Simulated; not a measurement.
## KMgH3 (Pm-3m): phonon inputs changed

Aim: a phonon run on KMgH3 (Pm-3m) at the usual settings, then tests of other inputs against it.

Method: DFT LDA, scalar-relativistic, plane waves, PseudoDojo norm-conserving pseudopotentials.

Report form: the programs' logs are mostly left out.

## (1) Starting point

The structure is cubic, space group Pm-3m (No. 221). Conventional cell: a = 3.914 Å, b = 3.914 Å, c = 3.914 Å, α = 90.00°, β = 90.00°, γ = 90.00°. Nearest to K lie 12 H at 2.77 Å. Nearest to Mg lie 6 H at 1.96 Å. Nearest to H lie 2 Mg at 1.96 Å and 4 K at 2.77 Å and 8 H at 2.77 Å. Farther neighbours are not listed.

## (2) Linear response at the zone centre

The cell comes from relaxations at this level that are not shown. The zone centre is the only wavevector solved here; it holds the modes that light can see, as far as symmetry allows. The response to a homogeneous field gives the Born charges and the dielectric tensor, and its change with displacement the Raman tensors.

Input file input.yaml:

```yaml
crystal:
  lattice:
    - [3.9141978638, 0.0, 0.0]
    - [0.0, 3.9141978638, 0.0]
    - [0.0, 0.0, 3.9141978638]
  atoms:
    - { symbol: K, position: [0.0, 0.0, 0.0] }
    - { symbol: Mg, position: [0.5, 0.5, 0.5] }
    - { symbol: H, position: [0.0, 0.5, 0.5] }
    - { symbol: H, position: [0.5, 0.0, 0.5] }
    - { symbol: H, position: [0.5, 0.5, 0.0] }
kpoints:
  mp_grid: { grid: [8, 8, 8] }
hamiltonian:
  xc: lda
  pseudopotentials: { kind: nc, accuracy: standard }
scf:
  occupations: { method: fixed }
output:
  eigenvalues: true
phonons:
  method: dfpt
  dielectric: true
  rigid_motions: translations
  raman: true
```

On the command line:

```
> dft run input.yaml --threads 4 --pin off --max-ram 7168MiB --backend cpu --events-out ev --progress --plain --runs-dir out
```

Wall time 7.4 min (4 threads of Arm Neoverse N1, shared host); peak memory 2.3 GiB; 23 min of CPU time.

This step gave:

| Item | Value |
| --- | --- |
| gap on the k-mesh | 2.328 eV |
| volume per atom | 11.99 Å³ |
| sum-rule residual before enforcement | 7.49e-5 eV/Å² |
| miss of the charge sum rule | 5.11e-6 e |
| point group | m-3m |
| highest optical mode at the zone centre (no LO-TO term) | 1271 cm⁻¹ |
| lowest optical zone-centre mode | 196.2 cm⁻¹ |
| mean high-frequency dielectric constant | 3.810 |
| largest Born charge (third of the trace) | 1.842 e |
| mean static dielectric constant | 8.998 |
| top of the zone-centre spectrum with the field | 1366 cm⁻¹ |

Without the LO-TO term. Patterns of degenerate modes are one choice out of their space. Modes at Γ, with each element's share of the kinetic energy:

| mode | frequency (cm⁻¹) | symmetry | K % | Mg % | H % |
| --- | --- | --- | --- | --- | --- |
| 1 | 0.0 | acoustic | 59 | 37 | 5 |
| 2 | 0.0 | acoustic | 59 | 37 | 5 |
| 3 | 0.0 | acoustic | 59 | 37 | 5 |
| 4 | 196.2 | T1u | 41 | 57 | 3 |
| 5 | 196.2 | T1u | 41 | 57 | 3 |
| 6 | 196.2 | T1u | 41 | 57 | 3 |
| 7 | 594.9 | T1u | 0 | 5 | 94 |
| 8 | 594.9 | T1u | 0 | 5 | 94 |
| 9 | 594.9 | T1u | 0 | 5 | 94 |
| 10 | 637.4 | T2u | 0 | 0 | 100 |
| 11 | 637.4 | T2u | 0 | 0 | 100 |
| 12 | 637.4 | T2u | 0 | 0 | 100 |
| 13 | 1270.7 | T1u | 0 | 1 | 99 |
| 14 | 1270.7 | T1u | 0 | 1 | 99 |
| 15 | 1270.7 | T1u | 0 | 1 | 99 |

Displacements in mode 5 (196.2 cm⁻¹), the largest set to 1:
```
K1   0.00 -0.67 -0.33
Mg2  0.00  1.00  0.49
H3   0.00  0.55  0.27
H4   0.00  0.71  0.27
H5   0.00  0.55  0.35
```

Displacements in mode 12 (637.4 cm⁻¹), the largest set to 1:
```
K1   0.00  0.00  0.00
Mg2  0.00  0.00  0.00
H3   0.00  0.54 -1.00
H4   0.03  0.00  1.00
H5  -0.03 -0.54  0.00
```

Before it was imposed, the acoustic sum rule was missed by 7.5e-5 eV/Å² and the charge sum rule by 5.1e-6 e. Small misses are needed for a sound result but don't prove that mesh and cutoff are converged. The lowest optical mode is real, 196 cm⁻¹.

## (3) Test: a typed displacement of 0.002 Å

The change under test: a typed displacement of 0.002 Å. A short step drowns in force noise and a long one picks up anharmonic terms. Against the base run the input also has finite displacements, to which this key belongs, in place of linear response, in the unit cell and no Raman tensors.

input.yaml, as its differences from that of step 2:

```diff
@@ -21,5 +21,6 @@
 phonons:
-  method: dfpt
+  method: fd
   dielectric: true
   rigid_motions: translations
-  raman: true
+  supercell: [1, 1, 1]
+  amplitude: 0.002
```

Elapsed: 90 s, on 4 threads; peak memory 1.2 GiB.

This step gave:

```
sum-rule residual before enforcement : 0.03104 eV/Å²
miss of the charge sum rule          : 6.95e-6 e
lowest optical zone-centre mode      : 196.3 cm⁻¹
```

Without the LO-TO term. Patterns of degenerate modes are one choice out of their space. The modes at Γ (shares of kinetic energy by element, %):

| mode | frequency (cm⁻¹) | symmetry | K % | Mg % | H % |
| --- | --- | --- | --- | --- | --- |
| 1 | 0.0 | acoustic | 59 | 37 | 5 |
| 2 | 0.0 | acoustic | 59 | 37 | 5 |
| 3 | 0.0 | acoustic | 59 | 37 | 5 |
| 4 | 196.3 | T1u | 41 | 57 | 3 |
| 5 | 196.3 | T1u | 41 | 57 | 3 |
| 6 | 196.3 | T1u | 41 | 57 | 3 |
| 7 | 594.9 | T1u | 0 | 5 | 94 |
| 8 | 594.9 | T1u | 0 | 5 | 94 |
| 9 | 594.9 | T1u | 0 | 5 | 94 |
| 10 | 637.4 | T2u | 0 | 0 | 100 |
| 11 | 637.4 | T2u | 0 | 0 | 100 |
| 12 | 637.4 | T2u | 0 | 0 | 100 |
| 13 | 1270.7 | T1u | 0 | 1 | 99 |
| 14 | 1270.7 | T1u | 0 | 1 | 99 |
| 15 | 1270.7 | T1u | 0 | 1 | 99 |

With finite displacements and a typed displacement of 0.002 Å in place of linear response, the modes at Γ move by less than 0.1 cm⁻¹.

## (4) Test: a typed displacement of 0.01 Å

The change under test: a typed displacement of 0.01 Å. A short step drowns in force noise and a long one picks up anharmonic terms. Against the base run the input also has finite displacements, to which this key belongs, in place of linear response, in the unit cell and no Raman tensors.

input.yaml, as its differences from that of step 3:

```diff
@@ -25,2 +25,2 @@
   supercell: [1, 1, 1]
-  amplitude: 0.002
+  amplitude: 0.01
```

Elapsed: 86 s, on 4 threads; peak memory 1.2 GiB.

This step gave:

```
sum-rule residual before enforcement : 0.03068 eV/Å²
miss of the charge sum rule          : 3.36e-6 e
mean static dielectric constant      : 8.997
```

Without the LO-TO term. Patterns of degenerate modes are one choice out of their space. The modes at Γ (shares of kinetic energy by element, %):

(Unchanged from step 3.)

With finite displacements and a typed displacement of 0.01 Å in place of linear response, the modes at Γ move by less than 0.1 cm⁻¹.

## (5) Test: three SCF iterations

The change under test: three SCF iterations. The ground state may not be reached. Against the base run the input also has no Raman tensors.

input.yaml, as its differences from that of step 4:

```diff
@@ -18,2 +18,3 @@
   occupations: { method: fixed }
+  max_iter: 3
 output:
@@ -21,6 +22,4 @@
 phonons:
-  method: fd
+  method: dfpt
   dielectric: true
   rigid_motions: translations
-  supercell: [1, 1, 1]
-  amplitude: 0.01
```

Run time: 22 s. Hardware: 4 threads; peak memory 0.7 GiB.

The run stopped without converging, so none of its numbers is a property of the system.

The program's message: “did not converge after 3 iterations: dr2 = 3.63e-3 (threshold 1.00e-10), under the density mixer `msr1`, which `scf.mixing.algorithm: auto` chose by the deck's other keys (type `scf.mixing.algorithm: …”

The fault put into the input: too few SCF iterations.

## (6) Summary of results

```
highest optical mode at the zone centre (no LO-TO term), base                            : 1271 cm⁻¹
lowest optical zone-centre mode, base                                                    : 196 cm⁻¹
highest optical mode at the zone centre (no LO-TO term), a typed displacement of 0.002 Å : 1271 cm⁻¹
lowest optical zone-centre mode, a typed displacement of 0.002 Å                         : 196 cm⁻¹
highest optical mode at the zone centre (no LO-TO term), a typed displacement of 0.01 Å  : 1271 cm⁻¹
lowest optical zone-centre mode, a typed displacement of 0.01 Å                          : 196 cm⁻¹
```

In words: With finite displacements and a typed displacement of 0.002 Å in place of linear response, the modes at Γ move by less than 0.1 cm⁻¹. With finite displacements and a typed displacement of 0.01 Å in place of linear response, the modes at Γ move by less than 0.1 cm⁻¹. With three SCF iterations the run did not converge: too few SCF iterations. These are harmonic frequencies at zero temperature: anharmonic shifts, linewidths and thermal expansion are left out.

[Logs are printed without paths, hosts, clocks, repeated set-up lines and the standing remarks that a program may print on its own settings, such as how far it seeks lower states.]

[Hosts, paths, dates, database ids (printed as entryN), source tags and the programs' standing remarks are cut or masked in the printed files.]
